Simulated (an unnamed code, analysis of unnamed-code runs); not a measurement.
## H centre (neutral interstitial F) in CaF2: hyperfine coupling against experiment

Subject: H centre (neutral interstitial F) in CaF2. Wanted: its hyperfine coupling, in one set-up (PBE0, 24-site cell, PBE lattice, 420 eV, k: the zone centre alone, relaxed with the hybrid). The model is a cell of 24 host atoms with 1 F put in. The isotropic coupling follows from the spin density at the nucleus, the nuclear g-factor and the total spin. Exact exchange opens the gap, stiffens bonds and lessens the self-interaction error, at many times the cost.

Measured beforehand: 19F on the interstitial side, contact part, printed as 230 G: 644.6 MHz, by EPR (spin resonance) (quoted in “Geometry and charge distribution of H centres in the fluorite structure”, 1981, S Parker, K S Song, C R A Catlow and A M Stoneham, quoting earlier work (1974)). 19F on the lattice side, contact part, printed as 221 G: 619.4 MHz, by EPR (spin resonance) (quoted in “Geometry and charge distribution of H centres in the fluorite structure”, 1981, S Parker, K S Song, C R A Catlow and A M Stoneham, quoting earlier work (1974)). The runs below try to reproduce this.

Program: the unnamed code. Level of theory: plane-wave PAW DFT, PBE0; relaxation of all atoms of a defect supercell. Results are calculated unless marked as measured.

In doubt: the hybrid run may have settled on a false gap or state (step 2), so the values of those runs are not to be relied on.

## (1) Set-up

The cell holds 25 atoms: 8 Ca and 17 F. Cell: a = 7.793 Å, b = 7.793 Å, c = 7.793 Å, α = 60.0°, β = 60.0°, γ = 60.0°. It derives from CaF2 (space group Fm-3m). Nearest the centre at fractional (0.333, 0.502, 0.333): F25 at 0.81 Å, F3 at 1.16 Å, Ca22 at 2.25 Å, Ca10 at 2.25 Å, Ca19 at 2.25 Å, F20 at 2.38 Å, F11 at 2.38 Å, F8 at 2.38 Å.

The host's primitive cell comes from a first run (plane-wave PAW DFT, PBE; relaxation of the host's cell and atoms): vectors of 3.896, 3.896 and 3.896 Å. That is 13.94 Å³ an atom, 2.7 % over the diffraction cell's volume. The supercell is built on it.

## (2) Relaxation, charge 0

Every later number rests on the structure around the defect, so the atoms are relaxed at the host's lattice first.

Input file relax/input.yaml:

```yaml
relax:
  f_tol: 0.02
  max_steps: 80
  escape_saddle: false
crystal:
  lattice:
    - [0.0, 5.51043522, 5.51043522]
    - [5.51043522, 0.0, 5.51043522]
    - [5.51043522, 5.51043522, 0.0]
  atoms:
    - { symbol: Ca, position: [0.0, 0.0, 0.0] }
    - { symbol: F, position: [0.125, 0.125, 0.125] }
    - { symbol: F, position: [0.393337934, 0.319986197, 0.393337934] }
    - { symbol: Ca, position: [0.0, 0.0, 0.5] }
    - { symbol: F, position: [0.125, 0.125, 0.625] }
    - { symbol: F, position: [0.375, 0.375, 0.875] }
    - { symbol: Ca, position: [0.0, 0.5, 0.0] }
    - { symbol: F, position: [0.125, 0.625, 0.125] }
    - { symbol: F, position: [0.375, 0.875, 0.375] }
    - { symbol: Ca, position: [0.0, 0.5, 0.5] }
    - { symbol: F, position: [0.125, 0.625, 0.625] }
    - { symbol: F, position: [0.375, 0.875, 0.875] }
    - { symbol: Ca, position: [0.5, 0.0, 0.0] }
    - { symbol: F, position: [0.625, 0.125, 0.125] }
    - { symbol: F, position: [0.875, 0.375, 0.375] }
    - { symbol: Ca, position: [0.5, 0.0, 0.5] }
    - { symbol: F, position: [0.625, 0.125, 0.625] }
    - { symbol: F, position: [0.875, 0.375, 0.875] }
    - { symbol: Ca, position: [0.5, 0.5, 0.0] }
    - { symbol: F, position: [0.625, 0.625, 0.125] }
    - { symbol: F, position: [0.875, 0.875, 0.375] }
    - { symbol: Ca, position: [0.5, 0.5, 0.5] }
    - { symbol: F, position: [0.625, 0.625, 0.625] }
    - { symbol: F, position: [0.875, 0.875, 0.875] }
    - { symbol: F, position: [0.290438, 0.628687, 0.290438] }
basis:
  ecutwfc: 420
  xc_grid: 2
hamiltonian:
  xc: pbe0
kpoints:
  mp_grid: { grid: [1, 1, 1] }
magnetization:
  spin_polarized: true
  initial_magnetization: 1
  spin_locking: { lock_magnetization: hard }
scf:
  occupations: { method: fermi_dirac, width: 0.01 }
  max_iter: 120
output:
  forces: true
checkpoint:
  write: "../relax.run"
  compress: false
  write_wavefunctions: true
  write_every: 100000
```

The run is started by

```console
$ dft run input.yaml --threads 2 --pin off --max-ram 3768MiB --backend cpu --events-out ev --progress --plain --runs-dir out
```

Numbers of over 12 decimals in the logs are rounded to 6 here.

What it wrote:

```text
[... repeated set-up lines and file paths are left out, and long positions are rounded to six places ...]
Warning: the atoms were moved onto the symmetric positions of the space group found under crystal.symmetry.tolerance 1.0e-5 (fractional; [...]
Engine: dft, x86_64-unknown-linux-gnu
Pseudopotentials: kind: paw
Pseudopotential: Ca, paw, valence charge 10, recommended cutoff 420 eV (normal), Ca.paw
Pseudopotential: F, paw, valence charge 7, recommended cutoff 420 eV (normal), F.paw
Functional definition: PBE0
  parameter a = 0.25
  parameter kappa = 0.804
  parameter beta = 0.066725
  exchange = (1 - a)*pbe_x(kappa = kappa, mu = beta*pi^2/3) + a*exact_x
  correlation = pbe_c(beta = beta)
Crystal: 25 atoms, lattice volume = 334.648 Å³
Basis set: ecut = 420 eV, 6567 PW (Γ), exchange–correlation on 108×108×108 points (8 copies of the dense FFT grid, shifted against one another)
Bands: 125, of which v1, the nominal top of the filled ones, is band 100 counted from 1 (99 counted from 0)
Symmetry: 6 space group operations
Space group: R3m (ITA 160), of the structure as read, at distance tolerance 6.9e-5 Å
Magnetic group: BNS 160.65 (UNI 1295), of the structure as read, at distance tolerance 6.9e-5 Å
k-points: 1
Non-local potential: Ca, projectors of the file, l = 0: 3, l = 1: 2, l = 2: 2
Non-local potential: F, projectors of the file, l = 0: 2, l = 1: 2, l = 2: 1
PAW form: soft (Blöchl's): semilocal exchange-correlation on the pseudo side does not see the compensation charge
PAW frozen core: Ca, regenerated for the run's functional, and the local potential with it (the file was generated under x = pbe(κ = 0.804, μ = 0.219515), c = pbe(β = 0.066725))
PAW frozen core: F, regenerated for the run's functional, and the local potential with it (the file was generated under x = pbe(κ = 0.804, μ = 0.219515), c = pbe(β = 0.066725))
PAW one-centre angular grid: Ca, 110 points (default); XC on 64 Gauss nodes
PAW one-centre angular grid: F, 110 points (default); XC on 64 Gauss nodes
Initial density: superposition of atomic densities (chi_scale 0.1, normalization cell, long waves kept (reshape's long-wave potential 0.15 eV rms))
Starting moments: Σ|m| = 1 μB on 25 of 25 sites
Initial wavefunctions: pseudopotential atomic-orbital guess
Functional: x = pbe(κ = 0.804, μ = 0.219515), c = pbe(β = 0.066725), warm-up for x = 0.75 pbe(κ = 0.804, μ = 0.219515) + 0.25 exact, c = pbe(β = 0.066725)
iter 1 solved again at ethr=4.77e-2 eV; its pass at ethr=1.00e-1 eV (dr2=9.49e1 eV) is discarded
SCF iter   1: F=—  HF=-28348.093486 eV  |F-HF|=—  |Δ(HF+E_count)|=         —  Δρ=8.91e-2 (↑7.76e-2 ↓8.91e-2)  dr2=9.55e1  dr2_m=9.09e-1  M=1.000 μB ∫|m|=1.066 μB  β_m=0.30  ethr=4.77e-2  ⟨swp⟩=2.0  Hψ=1410  notcnv=0
preconditioner: auto → none  [insulator: Δε(μ)=0.856 eV  Ē_g=15.586 eV  σ=0.010 eV  W_gap=1.00  n_scr=88 (ndim 8)  ℏωp=27.5 eV  f_vac=0.000  D(μ)=0.00/eV (n_scr^D=0)]
SCF iter   2: F=—  HF=-28324.581098 eV  |F-HF|=—  |Δ(HF+E_count)|=    2.35e1  Δρ=3.70e-2 (↑2.87e-2 ↓3.70e-2)  dr2=1.45e1  dr2_m=1.39e-1  M=1.000 μB ∫|m|=1.042 μB  β_m=0.30  ethr=4.77e-2  ⟨swp⟩=7.0  Hψ=700  notcnv=0
spin=Collinear: Kerker preconditioning applied to the charge; magnetization (m = ρ↑ − ρ↓) channel mixes plain (no charge-response kernel on spin).
SCF iter   3: F=—  HF=-28322.981343 eV  |F-HF|=—  |Δ(HF+E_count)|=    1.60e0  Δρ=2.84e-2 (↑1.69e-2 ↓2.84e-2)  dr2=4.99e0  dr2_m=6.88e-1  M=1.000 μB ∫|m|=1.073 μB  β_m=0.37  ethr=7.28e-3  ⟨swp⟩=8.0  Hψ=592  notcnv=0  defer=1
SCF iter   4: F=—  HF=-28322.310915 eV  |F-HF|=—  |Δ(HF+E_count)|=   6.70e-1  Δρ=1.84e-2 (↑1.16e-2 ↓1.84e-2)  dr2=2.40e0  dr2_m=3.04e-1  M=1.000 μB ∫|m|=1.071 μB  β_m=0.62  ethr=2.51e-3  ⟨swp⟩=13.5  Hψ=575  notcnv=0
SCF iter   5: F=—  HF=-28321.933206 eV  |F-HF|=—  |Δ(HF+E_count)|=   3.78e-1  Δρ=1.20e-2 (↑6.07e-3 ↓1.20e-2)  dr2=1.05e0  dr2_m=5.46e-2  M=1.000 μB ∫|m|=1.075 μB  β_m=0.55  ethr=1.21e-3  ⟨swp⟩=7.0  Hψ=675  notcnv=0  defer=2
SCF iter   6: F=—  HF=-28321.831789 eV  |F-HF|=—  |Δ(HF+E_count)|=   1.01e-1  Δρ=3.14e-3 (↑2.59e-3 ↓3.14e-3)  dr2=1.85e-1  dr2_m=2.43e-3  M=1.000 μB ∫|m|=1.075 μB  β_m=0.78  ethr=5.26e-4  ⟨swp⟩=6.0  Hψ=599  notcnv=0  defer=2
SCF iter   7: F=—  HF=-28321.892883 eV  |F-HF|=—  |Δ(HF+E_count)|=   6.11e-2  Δρ=3.58e-3 (↑1.32e-3 ↓3.58e-3)  dr2=8.14e-2  dr2_m=7.50e-3  M=1.000 μB ∫|m|=1.070 μB  β_m=0.84  ethr=9.31e-5  ⟨swp⟩=7.5  Hψ=700  notcnv=0  defer=2
SCF iter   8: F=—  HF=-28321.912722 eV  |F-HF|=—  |Δ(HF+E_count)|=   1.98e-2  Δρ=1.86e-3 (↑1.03e-3 ↓1.86e-3)  dr2=2.39e-2  dr2_m=1.11e-3  M=1.000 μB ∫|m|=1.073 μB  β_m=0.73  ethr=4.09e-5  ⟨swp⟩=7.0  Hψ=655  notcnv=0  defer=2
SCF iter   9: F=—  HF=-28321.915690 eV  |F-HF|=—  |Δ(HF+E_count)|=   2.97e-3  Δρ=8.89e-4 (↑3.27e-4 ↓8.89e-4)  dr2=3.87e-3  dr2_m=5.75e-4  M=1.000 μB ∫|m|=1.072 μB  β_m=0.87  ethr=1.20e-5  ⟨swp⟩=7.0  Hψ=686  notcnv=0  defer=2
SCF iter  10: F=—  HF=-28321.917687 eV  |F-HF|=—  |Δ(HF+E_count)|=   2.00e-3  Δρ=3.57e-4 (↑2.40e-4 ↓3.57e-4)  dr2=1.05e-3  dr2_m=4.48e-5  M=1.000 μB ∫|m|=1.072 μB  β_m=0.86  ethr=1.95e-6  ⟨swp⟩=7.0  Hψ=719  notcnv=0  defer=2
SCF iter  11: F=—  HF=-28321.917694 eV  |F-HF|=—  |Δ(HF+E_count)|=   7.10e-6  Δρ=1.86e-4 (↑1.51e-4 ↓1.86e-4)  dr2=4.87e-4  dr2_m=3.94e-6  M=1.000 μB ∫|m|=1.072 μB  β_m=0.77  ethr=5.30e-7  ⟨swp⟩=4.0  Hψ=576  notcnv=0  defer=2
SCF iter  12: F=—  HF=-28321.917602 eV  |F-HF|=—  |Δ(HF+E_count)|=   9.25e-5  Δρ=9.40e-5 (↑5.08e-5 ↓9.40e-5)  dr2=1.38e-4  dr2_m=4.98e-6  M=1.000 μB ∫|m|=1.072 μB  β_m=0.88  ethr=2.45e-7  ⟨swp⟩=4.0  Hψ=557  notcnv=0  defer=2
SCF iter  13: F=—  HF=-28321.917604 eV  |F-HF|=—  |Δ(HF+E_count)|=   2.01e-6  Δρ=5.51e-5 (↑3.50e-5 ↓5.51e-5)  dr2=2.79e-5  dr2_m=1.24e-6  M=1.000 μB ∫|m|=1.072 μB  β_m=0.87  ethr=6.92e-8  ⟨swp⟩=6.0  Hψ=592  notcnv=0  defer=2
SCF iter  14: F=—  HF=-28321.917605 eV  |F-HF|=—  |Δ(HF+E_count)|=   1.55e-6  Δρ=2.32e-5 (↑1.88e-5 ↓2.32e-5)  dr2=6.38e-6  dr2_m=1.96e-7  M=1.000 μB ∫|m|=1.072 μB  β_m=0.89  ethr=1.40e-8  ⟨swp⟩=5.0  Hψ=572  notcnv=0
SCF iter  15: F=—  HF=-28321.917608 eV  |F-HF|=—  |Δ(HF+E_count)|=   2.86e-6  Δρ=1.45e-5 (↑1.23e-5 ↓1.45e-5)  dr2=3.04e-6  dr2_m=2.29e-8  M=1.000 μB ∫|m|=1.072 μB  β_m=0.86  ethr=3.21e-9  ⟨swp⟩=4.0  Hψ=571  notcnv=0
SCF iter  16: F=—  HF=-28321.917609 eV  |F-HF|=—  |Δ(HF+E_count)|=   6.51e-7  Δρ=9.40e-6 (↑5.82e-6 ↓9.40e-6)  dr2=8.78e-7  dr2_m=2.78e-8  M=1.000 μB ∫|m|=1.072 μB  β_m=0.83  ethr=1.53e-9  ⟨swp⟩=4.0  Hψ=537  notcnv=0
SCF iter  17: F=—  HF=-28321.917609 eV  |F-HF|=—  |Δ(HF+E_count)|=   9.98e-8  Δρ=5.27e-6 (↑2.66e-6 ↓5.27e-6)  dr2=2.93e-7  dr2_m=1.05e-8  M=1.000 μB ∫|m|=1.072 μB  β_m=0.85  ethr=4.41e-10  ⟨swp⟩=4.0  Hψ=560  notcnv=0
[...]
SCF iter   6: F=—  HF=-28330.620584 eV  |F-HF|=—  |Δ(HF+E_count)|=   2.47e-6  Δρ=6.10e-5 (↑3.62e-5 ↓6.10e-5)  dr2=2.30e-5  dr2_m=1.75e-6  M=1.000 μB ∫|m|=1.115 μB  β_m=0.73  ethr=2.25e-8  ⟨swp⟩=5.5  Hψ=616  notcnv=0  defer=2
iter 7 solved again at ethr=2.16e-10 eV; its pass at ethr=1.01e-8 eV (dr2=4.29e-7 eV) is discarded
SCF iter   7: F=-28330.620579 eV  HF=-28330.620579 eV  |F-HF|=3.39e-7  |Δ(HF+E_count)|=   4.73e-6  Δρ=1.04e-5 (↑8.16e-6 ↓1.04e-5)  dr2=4.78e-7  dr2_m=1.19e-7  M=1.000 μB ∫|m|=1.115 μB  ethr=2.16e-10  ⟨swp⟩=4.0  Hψ=983  notcnv=0
SCF 21 stopped early in 7 iterations: F = -28330.620579 eV  dr2 = 4.78e-7
  Residual-converged pass: ⟨swp⟩=3.0  Hψ=462  notcnv=0  max |occ|·‖R‖ = 6.4e-6 eV (tolerance 6.7e-6 eV)  dr2=4.90e-7  dr2_m=1.19e-7  dr2_onsite=6.35e-8  max |Δocc| = 0.0e0
hybrid outer 1: dexx = +7.815e-2 eV, tail = 6.33e-5 eV
SCF iter   1: F=—  HF=-28330.619079 eV  |F-HF|=—  |Δ(HF+E_count)|=         —  Δρ=2.11e-5 (↑2.11e-5 ↓1.95e-5)  dr2=4.78e-6  dr2_m=6.21e-8  M=1.000 μB ∫|m|=1.115 μB  β_m=0.30  ethr=1.59e-7  ⟨swp⟩=11.0  Hψ=700  notcnv=0
SCF iter   2: F=—  HF=-28330.619080 eV  |F-HF|=—  |Δ(HF+E_count)|=   1.36e-6  Δρ=1.74e-5 (↑1.74e-5 ↓1.63e-5)  dr2=2.59e-6  dr2_m=4.89e-8  M=1.000 μB ∫|m|=1.115 μB  β_m=0.57  ethr=2.24e-9  ⟨swp⟩=4.0  Hψ=501  notcnv=0  defer=3
SCF iter   3: F=—  HF=-28330.619079 eV  |F-HF|=—  |Δ(HF+E_count)|=   7.88e-7  Δρ=4.47e-6 (↑4.47e-6 ↓3.93e-6)  dr2=2.66e-7  dr2_m=3.02e-9  M=1.000 μB ∫|m|=1.115 μB  β_m=0.58  ethr=1.29e-9  ⟨swp⟩=4.0  Hψ=569  notcnv=0  defer=4
SCF iter   4: F=—  HF=-28330.619079 eV  |F-HF|=—  |Δ(HF+E_count)|=   8.19e-8  Δρ=2.18e-6 (↑1.47e-6 ↓2.18e-6)  dr2=1.79e-8  dr2_m=2.89e-9  M=1.000 μB ∫|m|=1.115 μB  β_m=0.58  ethr=1.17e-10  ⟨swp⟩=5.5  Hψ=590  notcnv=0  defer=2
SCF iter   5: F=-28330.619079 eV  HF=-28330.619079 eV  |F-HF|=7.17e-10  |Δ(HF+E_count)|=  8.62e-10  Δρ=7.31e-7 (↑7.31e-7 ↓6.64e-7)  dr2=2.16e-9  dr2_m=4.53e-10  M=1.000 μB ∫|m|=1.115 μB  ethr=7.53e-12  ⟨swp⟩=4.5  Hψ=605  notcnv=0  defer=3
SCF 22 converged in 5 iterations: F = -28330.619079 eV  dr2 = 2.16e-9
  Residual-converged pass: ⟨swp⟩=2.5  Hψ=450  notcnv=0  max |occ|·‖R‖ = 1.1e-6 eV (tolerance 1.2e-6 eV)  dr2=2.22e-9  dr2_m=4.53e-10  dr2_onsite=1.64e-10  max |Δocc| = 0.0e0
hybrid outer 2: dexx = +2.732e-6 eV, tail = 1.80e-8 eV, Δε = 5.02e-4 eV (about 8.41e-6 eV left of the loop's levels), ΔF = 4.04e-2 eV/Å (tail 3.50e-3)
this state was not tested for a lower state beside it, because the functional holds exact exchange (a hybrid, or Hartree-Fock), whose exchange loop this test does not read (fock_operator); [...]
relax step   9: F+E_penalty+E_count = -28330.61907929 eV  Δ(F+E_penalty+E_count) = -1.354e-3 eV  max|allowed force component| = 1.298e-2 eV/Å  Δτ_max = 0.0108 Å  (12 SCF iters, accepted)
hybrid SCF converged: 2 outer / 12 inner (+0 warm-up), last move |dexx| = 2.73e-6 eV, tail = 1.80e-8 eV
Magnetization: 1.0000 μB (100.0000 up, 99.0000 down)
Absolute magnetization: 1.1185 μB (∫|ρ↑−ρ↓|, with the PAW one-centre terms)
Spin contamination: 0.0053 ħ² per cell (⟨S²⟩ above its minimum at these occupations)
Per-site moments (μB) at R_I (Å): [(-0.000128063, 0.958739), (0.010569, 0.963672), (0.326540, 0.790232), [... 22 left out ...]
Free energy (F): -28330.619079 eV
Harris-Foulkes:  -28330.619079 eV  (|F-HF|=7.17e-10)
Internal energy: -28330.619079 eV  (E = F + TS)
E sigma→0 (E₀):  -28330.619079 eV
Fermi energy:    3.356218 (↑ 6.387357, ↓ 3.354424) eV
--- Per-component energies (eV) ---
  E_band       = -2056.825433
  E_kinetic    = 5781.738117
  E_local      = -14855.798996  (includes V_loc(G=0)·N_el)
  E_nonlocal   = 1731.116006
  E_hartree    = 5303.529002
  E_xc         = -1904.084998
  E_vxc        = -2410.994760  (∫ρ·V_xc dr)
  E_exx        = -768.292632  (= α·E_x^exact, valence–valence)
  E_paw        = -10088.254255  (= ΣΔE_a)
  E_vpaw       = -1373.393805  (= ΣTr[D̂ρ^β])
  E_aug_tail   = 0.034707  (compensation charges beyond the density's cutoff)
  E_ewald      = -13528.957050
  E_core_change = -1.648981  (= ΣΔE_core)
  E_smearing   = -0.000000  (= −TS)
  E_closure    = -0.000001  (closes the sum)
  Σ components = -28330.619079   (vs F -28330.619079, Δ=0.00e0)
--- Forces (eV/Å), atoms counted from 1 ---
  atom   1  Ca    -0.00288286    -0.00149659    -0.00288286
  atom   2  F     -0.00515805     0.00515805    -0.00515805
  atom   3  F     -0.01084478     0.01084478    -0.01084478
  atom   4  Ca     0.00149659     0.00288286    -0.00288286
  atom   5  F      0.00409940    -0.00409940    -0.00233382
  atom   6  F      0.00150488    -0.00150488     0.00888081
  atom   7  Ca    -0.00625942     0.00625942    -0.00625942
  atom   8  F      0.00600953    -0.00022877     0.00600953
  atom   9  F     -0.00719649    -0.00209744    -0.00719649
  atom  10  Ca    -0.00165356     0.00165356    -0.00001824
  atom  11  F      0.00022877    -0.00600953     0.00600953
  atom  12  F      0.00209744     0.00719649    -0.00719649
  atom  13  Ca    -0.00288286     0.00288286     0.00149659
  atom  14  F     -0.00233382    -0.00409940     0.00409940
  atom  15  F      0.00888081    -0.00150488     0.00150488
  atom  16  Ca    -0.00395442     0.00395442    -0.00395442
  atom  17  F      0.00409940     0.00233382     0.00409940
  atom  18  F      0.00150488    -0.00888081     0.00150488
  atom  19  Ca    -0.00001824     0.00165356    -0.00165356
  atom  20  F      0.00600953    -0.00600953     0.00022877
  atom  21  F     -0.00719649     0.00719649     0.00209744
  atom  22  Ca    -0.00165356     0.00001824    -0.00165356
  atom  23  F     -0.00111166     0.00111166    -0.00111166
  atom  24  F      0.00324861    -0.00324861     0.00324861
  atom  25  F      0.01293873    -0.01293873     0.01293873
  max |Σ_I F_I| component: 1.03e-3 eV/Å
--- Band table (eV) ---
  k-point 0 ↑: bands = ["-37.0062", "-36.9882", "-36.9882", "-36.9073", [... 105 left out ...] "14.0217", "14.0685", "14.0685", "14.1244"]
  k-point 0 ↓: bands = ["-37.0079", "-36.9903", "-36.9903", "-36.9075", [... 105 left out ...] "14.0367", "14.0688", "14.0688", "14.1564"]
  guard bands above this table: 12 of the run's 125 bands. The solve was not asked for them (output.publish_guard_bands: true or output.eigenvalues: true publishes all)
--- Relaxed structure (9 steps of the walk, 9 accepted, 0 SCFs on fresh bases) ---
  F+E_penalty+E_count = -28330.61907929 eV   max|allowed force component| = 1.298e-2 eV/Å
  atoms:
    - { symbol: Ca, position: [0.001281, -0.007126, 0.001281] }
    - { symbol: F, position: [0.127733, 0.116801, 0.127733] }
    - { symbol: F, position: [0.373685, 0.378945, 0.373685] }
    - { symbol: Ca, position: [0.001281, -0.007126, 0.504563] }
    - { symbol: F, position: [0.135371, 0.126072, 0.619279] }
    - { symbol: F, position: [0.387727, 0.363811, 0.874231] }
    - { symbol: Ca, position: [0.005348, 0.483957, 0.005348] }
    - { symbol: F, position: [0.115901, 0.615632, 0.115901] }
    - { symbol: F, position: [0.379874, 0.871490, 0.379874] }
    - { symbol: Ca, position: [-0.006275, 0.500642, 0.502816] }
    - { symbol: F, position: [0.115901, 0.615632, 0.652567] }
    - { symbol: F, position: [0.379874, 0.871490, 0.868763] }
    - { symbol: Ca, position: [0.504563, -0.007126, 0.001281] }
    - { symbol: F, position: [0.619279, 0.126072, 0.135371] }
    - { symbol: F, position: [0.874231, 0.363811, 0.387727] }
    - { symbol: Ca, position: [0.503786, -0.011359, 0.503786] }
    - { symbol: F, position: [0.619279, 0.126072, 0.619279] }
    - { symbol: F, position: [0.874231, 0.363811, 0.874231] }
    - { symbol: Ca, position: [0.502816, 0.500642, -0.006275] }
    - { symbol: F, position: [0.652567, 0.615632, 0.115901] }
    - { symbol: F, position: [0.868763, 0.871490, 0.379874] }
    - { symbol: Ca, position: [0.502816, 0.500642, 0.502816] }
    - { symbol: F, position: [0.626274, 0.621179, 0.626274] }
    - { symbol: F, position: [0.869145, 0.892564, 0.869145] }
    - { symbol: F, position: [0.273327, 0.680020, 0.273327] }
```

The job ended after 3.8 min (2 threads of AMD EPYC 7R13 (Zen 3), shared host; peak memory 0.92 GiB; 7.4 min of CPU time).

[end of part 1 of 2]

[Logs are printed without paths, hosts, clocks, repeated set-up lines and the standing remarks that a program may print on its own settings, such as how far it seeks lower states.]

[Hosts, paths, dates, database ids (printed as entryN), source tags and the programs' standing remarks are cut or masked in the printed files.]

[For some hosts the program warned that the k-mesh of the response run may be too coarse for force constants and the static dielectric constant; such warnings are not shown here.]
